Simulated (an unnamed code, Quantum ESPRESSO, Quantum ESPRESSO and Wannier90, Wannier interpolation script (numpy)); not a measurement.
**ZrIr: intrinsic spin Hall effect**

How well does ZrIr turn a charge current into a spin current?

Program: Quantum ESPRESSO and Wannier90. Level of theory: PBE, plane waves, spinors with spin–orbit coupling; Wannier interpolation. Results are calculated unless marked as measured.

## (1) Starting point

Symmetry: P4/mmm, No. 123, tetragonal system. The conventional cell has a = 3.136 Å, b = 3.136 Å, c = 3.663 Å, α = 90.00°, β = 90.00°, γ = 90.00°. Nearest to Zr lie 8 Ir at 2.88 Å and 4 Zr at 3.14 Å. Nearest to Ir lie 8 Zr at 2.88 Å and 4 Ir at 3.14 Å. Farther neighbours are not listed.

Structure file:

```cif
data_structure
_symmetry_space_group_name_H-M 'P 1'
_symmetry_Int_Tables_number 1
_cell_length_a 3.1361
_cell_length_b 3.1361
_cell_length_c 3.6631
_cell_angle_alpha 90.000
_cell_angle_beta 90.000
_cell_angle_gamma 90.000
_cell_volume 36.03
loop_
_atom_site_label
_atom_site_type_symbol
_atom_site_fract_x
_atom_site_fract_y
_atom_site_fract_z
_atom_site_occupancy
Zr1 Zr 0.50000 0.50000 0.50000 1
Ir2 Ir 0.00000 0.00000 0.00000 1
```

The cell is taken from the Materials Project. The cell comes from a database of computed structures and need not be a phase that has been made.

## (2) The state with spin–orbit coupling

Without spin–orbit coupling the spin Hall conductivity of a non-magnetic crystal vanishes, so the run uses two-component states. It also sets the energy scale for the windows of the Wannier step.

Contents of scf.in:

```
&control
  calculation = 'scf', prefix = 'w', outdir = './tmp', pseudo_dir = './pseudo'
/
&system
  ibrav = 0, nat = 2, ntyp = 2
  ecutwfc = 58
  occupations = 'smearing', smearing = 'fd', degauss = 0.003675
  nbnd = 55
  noncolin = .true., lspinorb = .true.
/
&electrons
  conv_thr = 1e-09, mixing_beta = 0.4, mixing_mode = 'plain', electron_maxstep = 100
/
CELL_PARAMETERS angstrom
 3.13610600 0.00000000 0.00000000
 0.00000000 3.13610600 0.00000000
 0.00000000 0.00000000 3.66306800
ATOMIC_SPECIES
 Zr 1.0 Zr.upf
 Ir 1.0 Ir.upf
ATOMIC_POSITIONS crystal
 Zr 0.50000000 0.50000000 0.50000000
 Ir 0.00000000 0.00000000 0.00000000
K_POINTS automatic
 7 7 6 0 0 0
```

Started as:

```console
$ OMP_NUM_THREADS=1 mpirun -n 2 pw.x -nk 2 -in scf.in > scf.out
```

Log:

```text
[excerpt: banner, timings and solver notes left out]
Program PWSCF v.7.5 starts
     bravais-lattice index     =            0
     lattice parameter (alat)  =       5.9264  a.u.
     unit-cell volume          =     243.1213 (a.u.)^3
     number of atoms/cell      =            2
     number of atomic types    =            2
     number of electrons       =        29.00
     number of Kohn-Sham states=           55
     kinetic-energy cutoff     =      58.0000  Ry
     charge density cutoff     =     232.0000  Ry
     scf convergence threshold =      1.0E-09
     mixing beta               =       0.4000
     number of iterations used =            8  plain     mixing
     Exchange-correlation= PBE
                           (   1   4   3   4   0   0   0)
     Non magnetic calculation with spin-orbit
     celldm(1)=   5.926381  celldm(2)=   0.000000  celldm(3)=   0.000000
     celldm(4)=   0.000000  celldm(5)=   0.000000  celldm(6)=   0.000000
     crystal axes: (cart. coord. in units of alat)
               a(1) = (   1.000000   0.000000   0.000000 )
               a(2) = (   0.000000   1.000000   0.000000 )
               a(3) = (   0.000000   0.000000   1.168031 )
     reciprocal axes: (cart. coord. in units 2 pi/alat)
               b(1) = (  1.000000  0.000000  0.000000 )
               b(2) = (  0.000000  1.000000  0.000000 )
               b(3) = (  0.000000  0.000000  0.856142 )
     PseudoPot. # 1 for Zr read from file:
     ./pseudo/Zr.upf
     Pseudo is Norm-conserving + core correction, Zval = 12.0
     Generated using ONCVPSP code by D. R. Hamann
     PseudoPot. # 2 for Ir read from file:
     ./pseudo/Ir.upf
     Pseudo is Norm-conserving + core correction, Zval = 17.0
     Generated using ONCVPSP code by D. R. Hamann
     atomic species   valence    mass     pseudopotential
     Zr               12.00     1.00000     Zr( 1.00)
     Ir               17.00     1.00000     Ir( 1.00)
     16 Sym. Ops., with inversion, found
   Cartesian axes
     site n.     atom                  positions (alat units)
         1        Zr     tau(   1) = (   0.5000000   0.5000000   0.5840153  )
         2        Ir     tau(   2) = (   0.0000000   0.0000000   0.0000000  )
     number of k points=    40  Fermi-Dirac smearing, width (Ry)=  0.0037
                       cart. coord. in units 2pi/alat
        k(    1) = (   0.0000000   0.0000000   0.0000000), wk =   0.0034014
        k(    2) = (   0.0000000   0.0000000   0.1426903), wk =   0.0068027
[... cut ...]
   -26.0474 -26.0474  -9.1176  -9.1176  -7.5193  -7.5193  -7.2266  -7.2266
    14.1160  14.1160  14.3524  14.3524  15.0224  15.0224  15.3270  15.3270
    18.2460  18.2460  18.8321  18.8321  20.1743  20.1743  20.4902  20.4902
    22.7417  22.7417  24.1190  24.1190  24.6071  24.6071  25.8523  25.8523
    26.6236  26.6236  30.1352  30.1352  30.9233  30.9233  31.2864  31.2864
    32.3956  32.3956  33.9632  33.9632  39.5676  39.5676  40.8492
          k = 0.4286 0.4286 0.2854 (  1816 PWs)   bands (ev):
   -72.7337 -72.7337 -39.5975 -39.5975 -29.6485 -29.6485 -26.1423 -26.1423
   -26.0534 -26.0534  -9.1391  -9.1391  -7.5223  -7.5223  -7.2905  -7.2905
    14.8716  14.8716  15.1567  15.1567  15.5707  15.5707  15.9241  15.9241
    17.3677  17.3677  17.8757  17.8757  19.3312  19.3312  19.7169  19.7169
    23.0037  23.0037  24.2105  24.2105  24.3102  24.3102  26.5905  26.5905
    27.9356  27.9356  29.4974  29.4974  30.6968  30.6968  30.9806  30.9806
    32.0408  32.0408  33.1860  33.1860  39.7120  39.7120  40.2150
          k = 0.4286 0.4286-0.4281 (  1800 PWs)   bands (ev):
   -72.7336 -72.7336 -39.5978 -39.5978 -29.6460 -29.6460 -26.1415 -26.1415
   -26.0564 -26.0564  -9.1500  -9.1500  -7.5238  -7.5238  -7.3216  -7.3216
    15.3148  15.3148  15.6387  15.6387  16.0943  16.0943  16.5199  16.5199
    17.0602  17.0602  17.1872  17.1872  18.2853  18.2853  19.5366  19.5366
    23.1610  23.1610  23.5472  23.5472  24.2624  24.2624  27.8302  27.8302
    28.3738  28.3738  29.6602  29.6602  29.9636  29.9636  31.0865  31.0865
    31.4585  31.4585  32.8297  32.8297  40.4620  40.4621  41.2244
     the Fermi energy is    19.3357 ev
!    total energy              =    -332.07082589 Ry
     estimated scf accuracy    <          1.6E-10 Ry
     smearing contrib. (-TS)   =      -0.00159975 Ry
     internal energy E=F+TS    =    -332.06922614 Ry
     The total energy is F=E-TS. E is the sum of the following terms:
     one-electron contribution =     -69.20984473 Ry
     hartree contribution      =      50.18637230 Ry
     xc contribution           =     -63.91048187 Ry
     ewald contribution        =    -249.13527184 Ry
     convergence has been achieved in   9 iterations
     XML data file, charge density, pseudopotentials, collected wavefunctions
     Called by init_run:
     Called by electrons:
     Called by c_bands:
     Called by *egterg:
     Called by h_psi:
                                        0.00s GPU  (     845 calls)
     General routines
     Parallel routines
=------------------------------------------------------------------------------=
   JOB DONE.
=------------------------------------------------------------------------------=
=------------------------------------------------------------------------------=
   JOB DONE.
=------------------------------------------------------------------------------=
```

It took 51 s on 2 MPI ranks of Arm Neoverse V2, shared host; 1.7 min of CPU time.

Read from the output:

| Item | Value |
| --- | --- |
| Fermi energy | 19.34 eV |

The run, held to time reversal, converged; its Fermi energy lies at 19.34 eV on this program's zero.

## (3) Reference path

A path that lies mostly off the mesh serves as the test of the interpolation.

Contents of bands.in:

```
&control
  calculation = 'bands', prefix = 'w', outdir = './tmp', pseudo_dir = './pseudo', verbosity = 'low'
/
&system
  ibrav = 0, nat = 2, ntyp = 2
  ecutwfc = 58
  occupations = 'smearing', smearing = 'fd', degauss = 0.003675
  nbnd = 55
  noncolin = .true., lspinorb = .true.
/
&electrons
  conv_thr = 1e-09, mixing_beta = 0.4, mixing_mode = 'plain', electron_maxstep = 100, diago_full_acc = .true.
/
CELL_PARAMETERS angstrom
 3.13610600 0.00000000 0.00000000
 0.00000000 3.13610600 0.00000000
 0.00000000 0.00000000 3.66306800
ATOMIC_SPECIES
 Zr 1.0 Zr.upf
 Ir 1.0 Ir.upf
ATOMIC_POSITIONS crystal
 Zr 0.50000000 0.50000000 0.50000000
 Ir 0.00000000 0.00000000 0.00000000
K_POINTS crystal_b
6
 0.00000000 0.00000000 0.00000000 10
 0.00000000 0.50000000 0.00000000 10
 0.50000000 0.50000000 0.00000000 10
 0.00000000 0.00000000 0.00000000 10
 0.00000000 0.00000000 0.50000000 10
 0.00000000 0.50000000 0.50000000 10
```

Started as:

```console
$ OMP_NUM_THREADS=1 mpirun -n 2 pw.x -nk 2 -in bands.in > bands.out
```

Log:

```text
[excerpt: banner, timings and solver notes left out]
[banner, memory and clock lines left out]
     bravais-lattice index     =            0
     lattice parameter (alat)  =       5.9264  a.u.
     unit-cell volume          =     243.1213 (a.u.)^3
     number of atoms/cell      =            2
     number of atomic types    =            2
     number of electrons       =        29.00
     number of Kohn-Sham states=           55
     kinetic-energy cutoff     =      58.0000  Ry
     charge density cutoff     =     232.0000  Ry
     Exchange-correlation= PBE
[...]
-72.7359 -72.7359 -39.5880 -39.5880 -29.7012 -29.7012 -26.1173 -26.1173
   -26.0285 -26.0285  -9.0308  -9.0308  -7.4503  -7.4503  -7.0248  -7.0248
    13.3669  13.3669  14.1923  14.1923  15.9271  15.9271  16.3200  16.3200
    17.7088  17.7088  19.4709  19.4709  19.4939  19.4939  20.2514  20.2514
    20.4882  20.4882  23.4958  23.4958  23.8793  23.8793  24.1181  24.1181
    27.9773  27.9773  29.7064  29.7064  30.7483  30.7483  30.9467  30.9467
    33.3964  33.3964  37.4764  37.4764  37.5395  37.5395  39.2082
     XML data file, pseudopotentials, collected wavefunctions
                                        0.00s GPU  (    1580 calls)
                                        0.00s GPU  (    1580 calls)
```

Run time: 70 s. Hardware: 2 MPI ranks; 2.3 min of CPU time.

## (4) Non-self-consistent run

This interface needs every point of a uniform mesh, without symmetry, and many empty states for the outer window.

Contents of nscf.in:

```
&control
  calculation = 'nscf', prefix = 'w', outdir = './tmp', pseudo_dir = './pseudo', verbosity = 'low'
/
&system
  ibrav = 0, nat = 2, ntyp = 2
  ecutwfc = 58
  occupations = 'smearing', smearing = 'fd', degauss = 0.003675
  nbnd = 90
  noncolin = .true., lspinorb = .true.
  nosym = .true., noinv = .true.
/
&electrons
  conv_thr = 1e-09, mixing_beta = 0.4, mixing_mode = 'plain', electron_maxstep = 100, diago_full_acc = .true.
/
CELL_PARAMETERS angstrom
 3.13610600 0.00000000 0.00000000
 0.00000000 3.13610600 0.00000000
 0.00000000 0.00000000 3.66306800
ATOMIC_SPECIES
 Zr 1.0 Zr.upf
 Ir 1.0 Ir.upf
ATOMIC_POSITIONS crystal
 Zr 0.50000000 0.50000000 0.50000000
 Ir 0.00000000 0.00000000 0.00000000
K_POINTS crystal
100
 0.0000000000 0.0000000000 0.0000000000 0.01000000
 0.0000000000 0.0000000000 0.2500000000 0.01000000
 0.0000000000 0.0000000000 0.5000000000 0.01000000
 ... (the rest of the uniform mesh)
```

Started as:

```console
$ OMP_NUM_THREADS=1 mpirun -n 2 pw.x -nk 2 -in nscf.in > nscf.out
```

Log:

```text
[excerpt: banner, timings and solver notes left out]
[banner, memory and clock lines left out]
     bravais-lattice index     =            0
     lattice parameter (alat)  =       5.9264  a.u.
     unit-cell volume          =     243.1213 (a.u.)^3
     number of atoms/cell      =            2
     number of atomic types    =            2
     number of electrons       =        29.00
     number of Kohn-Sham states=           90
     kinetic-energy cutoff     =      58.0000  Ry
     charge density cutoff     =     232.0000  Ry
     Exchange-correlation= PBE
[...]
Error in routine cdiaghg (305):
     S matrix not positive definite
 %%%%%%%%%%%%%%%%%%%%%%%%%%%%%%%%%%%%%%%%%%%%%%%%%%%%%%%%%%%%%%%%%%%%%%%%%%%%%%
     stopping ...
MPI_ABORT was invoked on rank 0 in communicator MPI_COMM_WORLD
  Errorcode: 305
NOTE: invoking MPI_ABORT causes Open MPI to kill all MPI processes.
You may or may not see output from other processes, depending on
exactly when Open MPI kills them.
"abort". This may have caused other processes in the application to be
terminated by signals sent by prterun (as reported here).
"abort". This may have caused other processes in the application to be
terminated by signals sent by prterun (as reported here).
```

The job ended after 18 s (2 MPI ranks).

The run ended with an error.

The Davidson solver's overlap matrix lost its positive definiteness, a known stop of this solver when many empty states are asked for; the log doesn't name the cause.

## (5) Summary of results

| Item | Value |
| --- | --- |
| Hall conductivities | none obtained |

No Hall value is taken from this chain: it ended before the sums over the zone.

[Logs and program files are shortened in this print: banners, set-up blocks, solver, clock and traceback lines can be left out without a mark of their own.]

[Logs are printed without paths, hosts, clocks, repeated set-up lines and the standing remarks that a program may print on its own settings, such as how far it seeks lower states.]

[Hosts, paths, dates, database ids (printed as entryN), source tags and the programs' standing remarks are cut or masked in the printed files.]

[Where a cell is said to come from a database of computed structures, the database is the Materials Project.]

[Lattice constants of own cells that a recipe calls measured were typed without a cited source.]
